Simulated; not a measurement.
## CdS (Greenockite): photoexcited carriers and the lattice

Aim: how do the phonons, stress and gap of CdS (Greenockite) respond when electrons are lifted over the gap?

Program: an electronic-structure code. Level of theory: DFT PBE, scalar-relativistic, plane waves, PAW. Results are calculated unless marked as measured.

The database entry behind the starting cell differs from later determinations by our own check (about 0.35 % long), so it need not match the best structure at ambient conditions.

## 1. Starting point

It takes space group P6_3mc (No. 186, hexagonal). Conventional cell: a = 4.150 Å, b = 4.150 Å, c = 6.737 Å, α = 90.00°, β = 90.00°, γ = 120.00°. Cd has 4 S at 2.53 to 2.54 Å nearest. S has 4 Cd at 2.53 to 2.54 Å nearest. Farther neighbours and most contacts between anions are not listed.

## 2. The cell as tabulated

The cell keeps its given size, so that the results do not carry the functional's error in volume. The ions relax in it.

Input file input.yaml:

```yaml
crystal:
  lattice:
    - [4.15, 0.0, 0.0]
    - [-2.075, 3.594005, 0.0]
    - [0.0, 0.0, 6.737]
  atoms:
    - { symbol: Cd, position: [0.333333, 0.666667, 0.0] }
    - { symbol: Cd, position: [0.666667, 0.333333, 0.5] }
    - { symbol: S, position: [0.333333, 0.666667, 0.375] }
    - { symbol: S, position: [0.666667, 0.333333, 0.875] }
kpoints:
  mp_grid: { grid: [9, 9, 4] }
hamiltonian:
  xc: pbe
scf:
  occupations: { method: gaussian, width: 0.02 }
output:
  forces: true
  stress: true
  eigenvalues: true
  populations: true
  write_density: true
  write_potential: true
  elf: true
  volumetric_format: npy
relax:
  adjacent_minimum: "off"
  f_tol: 0.001
  max_steps: 60
```

Started as:

```bash
$ dft run input.yaml --threads 4 --pin off --max-ram 8192MiB --backend cpu --events-out ev --progress --plain --runs-dir out
```

Numbers of over 12 decimals in the logs are rounded to 6 here.

Log:

```text
Warning: the atoms were moved onto the symmetric positions of the space group found under crystal.symmetry.tolerance 1.0e-5 (fractional; no operation is sought that the atoms, as they stand in a round, miss by more than twice it, and no atom is moved by as much as it), and the run uses the moved positions. Before a round's move an operation carried an atom to 4.15e-6 Å from where it should land, the largest such dist [...]
Warning: output.stress: scf.convergence.dr2_threshold = 1e-9 eV (the default of a walk held to its f_tol) is looser than the 4e-10 eV advised for a printed stress (1e-10 eV for each atom of the cell: 4). What an SCF threshold leaves in a stress goes as its square root, and in the free energy as the threshold itself, and one threshold admits the most on a small cell: [figures from the program's tests cut] Every solve  [...]
Engine: dft, aarch64-unknown-linux-gnu
Pseudopotentials: kind: paw
Pseudopotential: Cd, paw, valence charge 20, recommended cutoff 420 eV (normal), Cd.paw
Pseudopotential: S, paw, valence charge 6, recommended cutoff 420 eV (normal), S.paw
Functional definition: PBE
  parameter kappa = 0.804
  parameter beta = 0.066725
  exchange = pbe_x(kappa = kappa, mu = beta*pi^2/3)
  correlation = pbe_c(beta = beta)
Crystal: 4 atoms, lattice volume = 100.483 Å³
Basis set: ecut = 420 eV, 1973 PW (Γ), exchange–correlation on 60×60×96 points (8 copies of the dense FFT grid, shifted against one another)
Bands: 32, of which v1, the nominal top of the filled ones, is band 26 counted from 1 (25 counted from 0)
Symmetry: 12 space group operations
Space group: P63mc (ITA 186), of the structure as read, at distance tolerance 4.6e-5 Å
k-points: 36 of 324 (time reversal used)
Non-local potential: Cd, projectors of the file, l = 0: 3, l = 1: 2, l = 2: 2, l = 3: 1
Non-local potential: S, projectors of the file, l = 0: 2, l = 1: 2, l = 2: 2
PAW form: soft (Blöchl's): semilocal exchange-correlation on the pseudo side does not see the compensation charge
PAW one-centre angular grid: Cd, 590 points (default); XC on 64 Gauss nodes
PAW one-centre angular grid: S, 110 points (default); XC on 64 Gauss nodes
Initial density: superposition of atomic densities (neutral atoms: chi_scale 0, normalization atom), corrected by the library's trained network
Initial wavefunctions: pseudopotential atomic-orbital guess
Functional: x = pbe(κ = 0.804, μ = 0.219515), c = pbe(β = 0.066725)
SCF iter   1: F=—  HF=-18315.636735 eV  |F-HF|=—  |Δ(HF+E_count)|=         —  Δρ=6.21e-4  dr2=4.78e-4  ethr=1.77e-3  ⟨swp⟩=6.2  Hψ=4757  notcnv=0
preconditioner: auto → Resta (q_TF=auto, 2.445 Å⁻¹)  ε∞=4.7  [insulator: Δε(μ)=1.190 eV  Ē_g=11.628 eV  σ=0.020 eV  W_gap=1.00  n_scr=22 (ndim 8)  ℏωp=22.2 eV  f_vac=0.131  D(μ)=0.00/eV (n_scr^D=0)  ε∞_Penn≈4.7]
SCF iter   2: F=—  HF=-18315.638286 eV  |F-HF|=—  |Δ(HF+E_count)|=   1.55e-3  Δρ=3.15e-4  dr2=1.21e-4  ethr=9.19e-7  ⟨swp⟩=2.8  Hψ=2506  notcnv=0  defer=9
SCF iter   3: F=—  HF=-18315.638358 eV  |F-HF|=—  |Δ(HF+E_count)|=   7.18e-5  Δρ=1.11e-4  dr2=1.02e-5  ethr=2.34e-7  ⟨swp⟩=2.0  Hψ=1728  notcnv=0  defer=9
SCF iter   4: F=—  HF=-18315.638450 eV  |F-HF|=—  |Δ(HF+E_count)|=   9.28e-5  Δρ=4.64e-5  dr2=2.04e-6  ethr=1.96e-8  ⟨swp⟩=2.2  Hψ=1730  notcnv=0  defer=9
SCF iter   5: F=—  HF=-18315.638454 eV  |F-HF|=—  |Δ(HF+E_count)|=   3.85e-6  Δρ=1.02e-5  dr2=1.36e-7  ethr=3.93e-9  ⟨swp⟩=2.0  Hψ=1740  notcnv=0  defer=9
SCF iter   6: F=-18315.638454 eV  HF=-18315.638454 eV  |F-HF|=1.40e-8  |Δ(HF+E_count)|=   1.99e-7  Δρ=3.60e-6  dr2=1.93e-8  ethr=1.92e-10  ⟨swp⟩=11.4  Hψ=7613  notcnv=0
SCF 1 converged in 6 iterations: F = -18315.638454 eV  dr2 = 1.93e-8
  greatest PAW one-centre occupation: 1.000 electrons in one spin orbital (limit 2), on the Cd atom at site 1 (counted from 0), in its partial waves of l = 0
relax step   1: F+E_penalty+E_count = -18315.63845443 eV  Δ(F+E_penalty+E_count) = +0.000e0 eV  max|allowed force component| = 6.812e-2 eV/Å  Δτ_max = 0.0000 Å  (6 SCF iters, dr2 threshold 1.00e-7 eV, accepted)
Initial density: handed on by an earlier stage of this run
Initial wavefunctions: those handed on with the density
iter 1 solved again at ethr=1.02e-7 eV; its pass at ethr=3.10e-3 eV (dr2=5.30e-5 eV) is discarded
SCF iter   1: F=—  HF=-18315.639207 eV  |F-HF|=—  |Δ(HF+E_count)|=         —  Δρ=3.24e-4  dr2=6.15e-5  ethr=1.02e-7  ⟨swp⟩=2.5  Hψ=3939  notcnv=0  defer=61
preconditioner: auto → Resta (q_TF=auto, 2.445 Å⁻¹)  ε∞=4.7  [insulator: Δε(μ)=1.198 eV  Ē_g=11.621 eV  σ=0.020 eV  W_gap=1.00  n_scr=22 (ndim 8)  ℏωp=22.2 eV  f_vac=0.129  D(μ)=0.00/eV (n_scr^D=0)  ε∞_Penn≈4.7]
SCF iter   2: F=—  HF=-18315.639248 eV  |F-HF|=—  |Δ(HF+E_count)|=   4.14e-5  Δρ=1.67e-4  dr2=1.51e-5  ethr=1.02e-7  ⟨swp⟩=2.2  Hψ=1491  notcnv=0  defer=61
SCF iter   3: F=—  HF=-18315.639247 eV  |F-HF|=—  |Δ(HF+E_count)|=   1.67e-6  Δρ=2.63e-5  dr2=7.96e-7  ethr=2.91e-8  ⟨swp⟩=2.1  Hψ=1540  notcnv=0  defer=61
SCF iter   4: F=-18315.639247 eV  HF=-18315.639247 eV  |F-HF|=3.31e-8  |Δ(HF+E_count)|=   1.91e-7  Δρ=5.66e-6  dr2=4.18e-8  ethr=5.58e-10  ⟨swp⟩=13.3  Hψ=7502  notcnv=0
SCF 2 converged in 4 iterations: F = -18315.639247 eV  dr2 = 4.18e-8
relax step   2: F+E_penalty+E_count = -18315.63924677 eV  Δ(F+E_penalty+E_count) = -7.923e-4 eV  max|allowed force component| = 2.695e-2 eV/Å  Δτ_max = 0.0042 Å  (4 SCF iters, dr2 threshold 2.90e-7 eV, accepted)
SCF iter   1: F=—  HF=-18315.639363 eV  |F-HF|=—  |Δ(HF+E_count)|=         —  Δρ=2.13e-4  dr2=2.70e-5  ethr=5.17e-7  ⟨swp⟩=3.0  Hψ=2661  notcnv=0  defer=61
preconditioner: auto → Resta (q_TF=auto, 2.445 Å⁻¹)  ε∞=4.7  [insulator: Δε(μ)=1.200 eV  Ē_g=11.620 eV  σ=0.020 eV  W_gap=1.00  n_scr=22 (ndim 8)  ℏωp=22.2 eV  f_vac=0.129  D(μ)=0.00/eV (n_scr^D=0)  ε∞_Penn≈4.7]
SCF iter   2: F=—  HF=-18315.639399 eV  |F-HF|=—  |Δ(HF+E_count)|=   3.59e-5  Δρ=1.11e-4  dr2=7.08e-6  ethr=5.19e-8  ⟨swp⟩=2.1  Hψ=1975  notcnv=0  defer=61
SCF iter   3: F=—  HF=-18315.639399 eV  |F-HF|=—  |Δ(HF+E_count)|=   5.41e-7  Δρ=1.75e-5  dr2=3.81e-7  ethr=1.36e-8  ⟨swp⟩=2.1  Hψ=1556  notcnv=0  defer=61
SCF iter   4: F=-18315.639399 eV  HF=-18315.639399 eV  |F-HF|=1.92e-8  |Δ(HF+E_count)|=   1.31e-7  Δρ=4.17e-6  dr2=1.93e-8  ethr=8.73e-11  ⟨swp⟩=12.4  Hψ=7059  notcnv=0
SCF 3 converged in 4 iterations: F = -18315.639399 eV  dr2 = 1.93e-8
relax step   3: F+E_penalty+E_count = -18315.63939872 eV  Δ(F+E_penalty+E_count) = -1.519e-4 eV  max|allowed force component| = 6.304e-4 eV/Å  Δτ_max = 0.0028 Å  (4 SCF iters, dr2 threshold 4.54e-8 eV, accepted)
iter 1 solved again at ethr=3.53e-11 eV; its pass at ethr=3.10e-3 eV (dr2=1.84e-8 eV) is discarded
SCF iter   1: F=—  HF=-18315.639349 eV  |F-HF|=—  |Δ(HF+E_count)|=         —  Δρ=4.11e-6  dr2=1.85e-8  ethr=3.53e-11  ⟨swp⟩=1.0  Hψ=3168  notcnv=0
preconditioner: auto → Resta (q_TF=auto, 2.445 Å⁻¹)  ε∞=4.7  [insulator: Δε(μ)=1.200 eV  Ē_g=11.620 eV  σ=0.020 eV  W_gap=1.00  n_scr=22 (ndim 8)  ℏωp=22.2 eV  f_vac=0.128  D(μ)=0.00/eV (n_scr^D=0)  ε∞_Penn≈4.7]
SCF iter   2: F=—  HF=-18315.639399 eV  |F-HF|=—  |Δ(HF+E_count)|=   4.96e-5  Δρ=2.91e-6  dr2=9.99e-9  ethr=3.53e-11  ⟨swp⟩=2.0  Hψ=1837  notcnv=0
SCF iter   3: F=—  HF=-18315.639399 eV  |F-HF|=—  |Δ(HF+E_count)|=   1.13e-8  Δρ=1.22e-6  dr2=1.10e-9  ethr=1.92e-11  ⟨swp⟩=2.5  Hψ=1734  notcnv=0
SCF iter   4: F=-18315.639399 eV  HF=-18315.639399 eV  |F-HF|=2.26e-10  |Δ(HF+E_count)|=   1.16e-9  Δρ=7.36e-7  dr2=2.03e-10  ethr=1.92e-12  ⟨swp⟩=6.0  Hψ=5111  notcnv=0
SCF 4 converged in 4 iterations: F = -18315.639399 eV  dr2 = 2.03e-10
relax step   4: F+E_penalty+E_count = -18315.63939872 eV  Δ(F+E_penalty+E_count) = -3.849e-9 eV  max|allowed force component| = 6.303e-4 eV/Å  Δτ_max = 0.0000 Å  (4 SCF iters, accepted)
SCF converged after 4 iterations
Free energy (F): -18315.639399 eV
Harris-Foulkes:  -18315.639399 eV  (|F-HF|=2.26e-10)
Internal energy: -18315.639399 eV  (E = F + TS)
E sigma→0 (E₀):  -18315.639399 eV
Fermi energy:    7.329183 eV
--- Per-component energies (eV) ---
  E_band       = -1020.660134
  E_kinetic    = 1223.470360
  E_local      = -8071.896107  (includes V_loc(G=0)·N_el)
  E_nonlocal   = 124.359978
  E_hartree    = 3706.093843
  E_xc         = -547.678674
  E_vxc        = -618.073924  (∫ρ·V_xc dr)
  E_paw        = -9367.644935  (= ΣΔE_a)
  E_vpaw       = -1090.708230  (= ΣTr[D̂ρ^β])
  E_aug_tail   = 0.000032  (compensation charges beyond the density's cutoff)
  E_ewald      = -5382.343896
  E_smearing   = -0.000000  (= −TS)
  E_closure    = 0.000000  (closes the sum)
  Σ components = -18315.639399   (vs F -18315.639399, Δ=0.00e0)
--- Forces (eV/Å), atoms counted from 1 ---
  atom   1  Cd     0.00000000    -0.00000000    -0.00062766
  atom   2  Cd     0.00000000     0.00000000    -0.00062766
  atom   3  S     -0.00000000    -0.00000000     0.00063292
  atom   4  S     -0.00000000     0.00000000     0.00063292
  max |Σ_I F_I| component: 1.05e-5 eV/Å
--- Stress (GPa, compression-positive) ---
        2.026004       0.000000       0.000000
        0.000000       2.026004       0.000000
        0.000000       0.000000       2.152931
  P = ⅓ Tr σ = 2.0683 GPa (20.683 kbar)
--- Band table (eV; the first three rows and the last of 36) ---
  k-point 0: bands = [... 22 lower, 5.9852, 6.6920, 6.7289, 6.7289, 7.9292, 9.5010, 13.1894, 13.1894, ... 2 higher]
  k-point 1: bands = [... 22 lower, 6.0881, 6.0881, 6.6134, 6.6134, 8.8104, 9.5770, 13.0252, 13.2574, ... 2 higher]
  k-point 2: bands = [... 22 lower, 6.3444, 6.3444, 6.3444, 6.3444, 9.5640, 9.5640, 12.8910, 12.8910, ... 2 higher]
  k-point 35: bands = [... 22 lower, 4.3443, 4.3443, 5.6404, 5.6404, 11.1229, 11.1229, 12.8436, 12.8436, ... 2 higher]
--- Relaxed structure (4 steps of the walk, 4 accepted, 0 SCFs on fresh bases) ---
  F+E_penalty+E_count = -18315.63939872 eV   max|allowed force component| = 6.303e-4 eV/Å
  atoms:
    - { symbol: Cd, position: [0.333333, 0.666667, -0.00103019] }
    - { symbol: Cd, position: [0.666667, 0.333333, 0.498970] }
    - { symbol: S, position: [0.333333, 0.666667, 0.376030] }
    - { symbol: S, position: [0.666667, 0.333333, 0.876030] }
--- Löwdin populations: 4 sites ---
  site symbol       q [e]
     0     Cd     18.7277
     1     Cd     18.7277
     2      S      7.0803
     3      S      7.0803
  spilling = 0.007387 (of n_electrons = 52.000000)
```

The job ended after 8.2 s (4 threads of Arm Neoverse V2, shared host; peak memory 0.43 GiB).

Relaxation path:

```csv
step,energy less that of the first step (eV),largest force component (eV/Å)
1,0.0000,0.0681
2,-0.0008,0.0269
3,-0.0009,0.0006
4,-0.0009,0.0006
```

The run keeps the 12 symmetry operations that it works with, so distortions that break them were not tested.

Final coordinates:

```cif
data_structure
_symmetry_space_group_name_H-M 'P 1'
_symmetry_Int_Tables_number 1
_cell_length_a 4.1500
_cell_length_b 4.1500
_cell_length_c 6.7370
_cell_angle_alpha 90.000
_cell_angle_beta 90.000
_cell_angle_gamma 120.000
_cell_volume 100.48
loop_
_atom_site_label
_atom_site_type_symbol
_atom_site_fract_x
_atom_site_fract_y
_atom_site_fract_z
_atom_site_occupancy
Cd1 Cd 0.33333 0.66667 0.99897 1
Cd2 Cd 0.66667 0.33333 0.49897 1
S3 S 0.33333 0.66667 0.37603 1
S4 S 0.66667 0.33333 0.87603 1
```

Numbers from this step:

```yaml
free_energy: -18315.6394 eV
pressure: 2.068 GPa
energy_per_atom: -4578.9098 eV
volume_per_atom: 25.12 Å³
vbm_k: 0, 0, 0
cbm_k: 0, 0, 0
gap_on_the_ground_state_mesh: 1.200 eV
direct_gap_on_the_ground_state_mesh: 1.200 eV
```

ELF in the ac plane at fractional y = 0.333, with atoms of Cd and S within 0.2 Å of it. It is the smooth field of the valence electrons, not physical close to the nuclei.

Ten even steps from '0' (0.01) to '9' (0.88), each cell a mean:
```
21112489878996
31112699524897
41113699301798
41013699635898
31002589999987
10001367999864
00000133444432
00000111222111
00000112444321
11221124677531
23442135898631
35663124787531
46775213565421
57776312333212
56776311122112
45664310111012
23432100000001
11111000000000
01110000000000
11111112333211
11111136777642
11111268999874
```
Columns run along a (4.1 Å), rows up along c (6.7 Å). Atoms in or near the plane, at fractional coordinates: Cd at (0.67, 0.50), S at (0.67, 0.88).

Valence density in the ac plane at fractional y = 0.333, with atoms of Cd and S within 0.2 Å of it. It is the smooth field of the valence electrons, not physical close to the nuclei.

Ten steps, logarithmic in the rise over the least value, from '_' (0 e/Å³) to '@' (24 e/Å³), each cell a mean:
```
............::----------::..
..______....::----::----::..
..________..::----..::----::
__________..::----------::..
____________..::--------::..
____________....::::::::..__
______________....::::....__
____________....::--::::..__
____________..--++**++==::__
__________..::++%%%%%%**--..
__________..--**@@@@@@##==..
............--++%%@@%%##--..
............::==**####++::..
..............::--==--::....
__........______........____
____________________________
____________________________
____________________________
____________________________
____________________________
____..________..........____
................::::::::....
```
Columns run along a (4.1 Å), rows up along c (6.7 Å). Atoms in or near the plane, at fractional coordinates: Cd at (0.67, 0.50), S at (0.67, 0.88).

Electrostatic potential energy in the ac plane at fractional y = 0.333, with atoms of Cd and S within 0.2 Å of it. With pseudopotentials it is smooth inside the atoms' cores, unlike the true potential.

Ten even steps from '_' (-28 eV) to '@' (12 eV), each cell a mean:
```
@@%%%%%%@@@@%%++..__..--##@@
@@@@%%@@@@@@##::________**%%
@@@@@@@@@@@@**..__::..__++%%
@@@@@@@@@@@@##::______..**%%
@@@@@@@@@@@@%%**::..::++%%@@
@@@@@@@@@@@@@@%%##**##%%@@@@
@@@@@@@@@@@@@@@@%%%%%%%%@@@@
@@@@@@@@@@@@%%%%******##%%@@
@@@@@@@@@@@@##++------==##%%
@@@@@@@@@@%%**--::....::++%%
@@@@@@@@@@%%++--..____::==##
@@@@@@@@@@%%++--..__..::++##
@@@@@@@@@@%%##==::::::--**%%
@@@@@@@@@@@@%%##++==++**%%@@
@@@@@@@@@@@@@@%%%%##%%%%@@@@
@@@@@@@@@@@@@@@@@@@@@@@@@@@@
@@@@@@@@@@@@@@@@@@@@@@@@@@@@
@@@@@@@@@@@@@@@@@@@@@@@@@@@@
@@@@@@@@@@@@@@@@@@@@@@@@@@@@
@@@@@@@@@@@@@@@@@@@@@@@@@@@@
@@%%%%%%@@@@@@@@@@@@@@@@@@@@
@@%%%%%%%%@@@@%%##****%%@@@@
```
Columns run along a (4.1 Å; values clipped at the 3rd and 97th percentile), rows up along c (6.7 Å). Atoms in or near the plane, at fractional coordinates: Cd at (0.67, 0.50), S at (0.67, 0.88).

## 3. Self-consistent run, excited electrons 0 e/cell

A self-consistent run at this geometry gives its density, potential and energy.

Input file input.yaml:

```yaml
crystal:
  lattice:
    - [4.1499997542, 0.0, 0.0]
    - [-2.0749998771, 3.5940052129, 0.0]
    - [0.0, 0.0, 6.737]
  atoms:
    - { symbol: Cd, position: [0.3333333333, 0.6666666667, -0.0010301917] }
    - { symbol: Cd, position: [0.6666666667, 0.3333333333, 0.4989698083] }
    - { symbol: S, position: [0.3333333333, 0.6666666667, 0.3760301917] }
    - { symbol: S, position: [0.6666666667, 0.3333333333, 0.8760301917] }
kpoints:
  mp_grid: { grid: [9, 9, 6] }
hamiltonian:
  xc: pbe
scf:
  occupations: { method: fermi_dirac, width: 0.1 }
  n_extra_bands: 10
output:
  forces: true
  stress: true
  eigenvalues: true
  populations: true
```

Log:

```text
[...]
Crystal: 4 atoms, lattice volume = 100.483 Å³
Basis set: ecut = 420 eV, 1973 PW (Γ), exchange–correlation on 60×60×96 points (8 copies of the dense FFT grid, shifted against one another)
Bands: 36, of which v1, the nominal top of the filled ones, is band 26 counted from 1 (25 counted from 0)
Symmetry: 12 space group operations
[...]
k-points: 48 of 486 (time reversal used)
[...]
SCF iter   1: F=—  HF=-18315.638051 eV  |F-HF|=—  |Δ(HF+E_count)|=         —  Δρ=6.28e-4  dr2=4.59e-4  ethr=1.77e-3  ⟨swp⟩=6.6  Hψ=7342  notcnv=0  defer=50
[...]
SCF iter   6: F=-18315.639581 eV  HF=-18315.639581 eV  |F-HF|=2.37e-9  |Δ(HF+E_count)|=   1.65e-7  Δρ=3.16e-6  dr2=1.28e-8  ethr=1.92e-10  ⟨swp⟩=8.8  Hψ=7401  notcnv=0
SCF 1 converged in 6 iterations: F = -18315.639581 eV  dr2 = 1.28e-8
[...]
SCF converged after 6 iterations
Free energy (F): -18315.639581 eV
[...]
Internal energy: -18315.639514 eV  (E = F + TS)
E sigma→0 (E₀):  -18315.639548 eV
Entropy (-TS):   -0.000066 eV (-0.017 meV/atom)
Fermi energy:    7.470417 eV
[...]
--- Forces (eV/Å), atoms counted from 1 ---
  atom   1  Cd    -0.00000000    -0.00000000    -0.00057729
  atom   2  Cd     0.00000000     0.00000000    -0.00057729
  atom   3  S      0.00000000    -0.00000000     0.00057898
  atom   4  S      0.00000000     0.00000000     0.00057898
  max |Σ_I F_I| component: 3.38e-6 eV/Å
--- Stress (GPa, compression-positive) ---
        2.026376       0.000000       0.000000
        0.000000       2.026376      -0.000000
        0.000000      -0.000000       2.154402
  P = ⅓ Tr σ = 2.0691 GPa (20.691 kbar)
--- Band table (eV; the first three rows and the last of 48) ---
  k-point 0: bands = [... 22 lower, 5.9852, 6.6918, 6.7289, 6.7289, 7.9292, 9.5010, 13.1894, 13.1894, ... 6 higher]
  k-point 1: bands = [... 22 lower, 6.0320, 6.1480, 6.6757, 6.6757, 8.4350, 9.5384, 13.2170, 13.2170, ... 6 higher]
  k-point 2: bands = [... 22 lower, 6.1618, 6.1618, 6.5331, 6.5331, 9.1503, 9.6125, 12.8524, 13.3217, ... 6 higher]
  k-point 47: bands = [... 22 lower, 4.3443, 4.3443, 5.6402, 5.6402, 11.1228, 11.1228, 12.8435, 12.8435, ... 6 higher]
--- Löwdin populations: 4 sites ---
  site symbol       q [e]
     0     Cd     18.7277
     1     Cd     18.7277
     2      S      7.0802
     3      S      7.0802
  spilling = 0.007386 (of n_electrons = 52.000000)
```

Elapsed: 3.4 s, on 4 threads; peak memory 0.44 GiB; 13 s of CPU time.

In the SCF lines HF is the Harris–Foulkes energy and dr2 the Hartree energy of the density residual, in eV; the loop may stop once dr2 is under the threshold and the program's other checks hold. Hψ counts applications of the Hamiltonian.

This step gave:

```
free energy     : -18315.6396 eV
energy per atom : -4578.9099 eV
```

At this level the gap is 1.20 eV on the k-mesh of the self-consistent run, which can miss the band edges.

[end of part 1 of 2]

[Launcher and loader lines and one remark on files are left out of these logs.]

[Logs are printed without paths, hosts, clocks, repeated set-up lines and the standing remarks that a program may print on its own settings, such as how far it seeks lower states.]

[Hosts, paths, dates, database ids (printed as entryN), source tags and the programs' standing remarks are cut or masked in the printed files.]
